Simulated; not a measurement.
Records of electronic-structure calculations.

```xyz
2
Lattice="0.000 2.725 2.725 2.725 0.000 2.725 2.725 2.725 0.000" Properties=species:S:1:pos:R:3 pbc="T T T" subject="AlP: electron–phonon couplings between band-edge states" method="DFT LDA, scalar-relativistic, plane waves, norm-conserving pseudopotentials" program="unnamed code" settings_of_one_run="cutoff 653.073 eV, 6×6×6 k-mesh, Fermi-Dirac occupations, smearing width 0.03 eV, window half width 1.72 eV, PAW set nc" cost="3 runs, 13 s in all on 4 threads of Arm Neoverse V2, shared host (the runs of this entry)" notes="The database entry behind the starting cell differs from later determinations by our own check (0.1 to 0.3 % short, probably kX units). The cell is held at the given size, where this functional leaves a pressure of -1.2 GPa; gaps, masses and elastic constants belong to that cell. Without spin–orbit coupling the valence top is threefold; the coupling would split off one band and change the heavy-hole masses." conduction_band_between_equivalent_x_valleys_optical_mode_at_408_cm_minus1="|D| = 7.57 eV/Å, |g| = 202 meV" valence_band_within_the_gamma_valley_optical_mode_at_434_cm_minus1="|D| = 2.64 eV/Å, |g| = 68.3 meV"
Al    0.000    0.000    0.000
P     4.088    4.088    4.088
```

[Launcher and loader lines and one remark on files are left out of these logs.]

[Logs are printed without paths, hosts, clocks, repeated set-up lines and the standing remarks that a program may print on its own settings, such as how far it seeks lower states.]

[Hosts, paths, dates, database ids (printed as entryN), source tags and the programs' standing remarks are cut or masked in the printed files.]
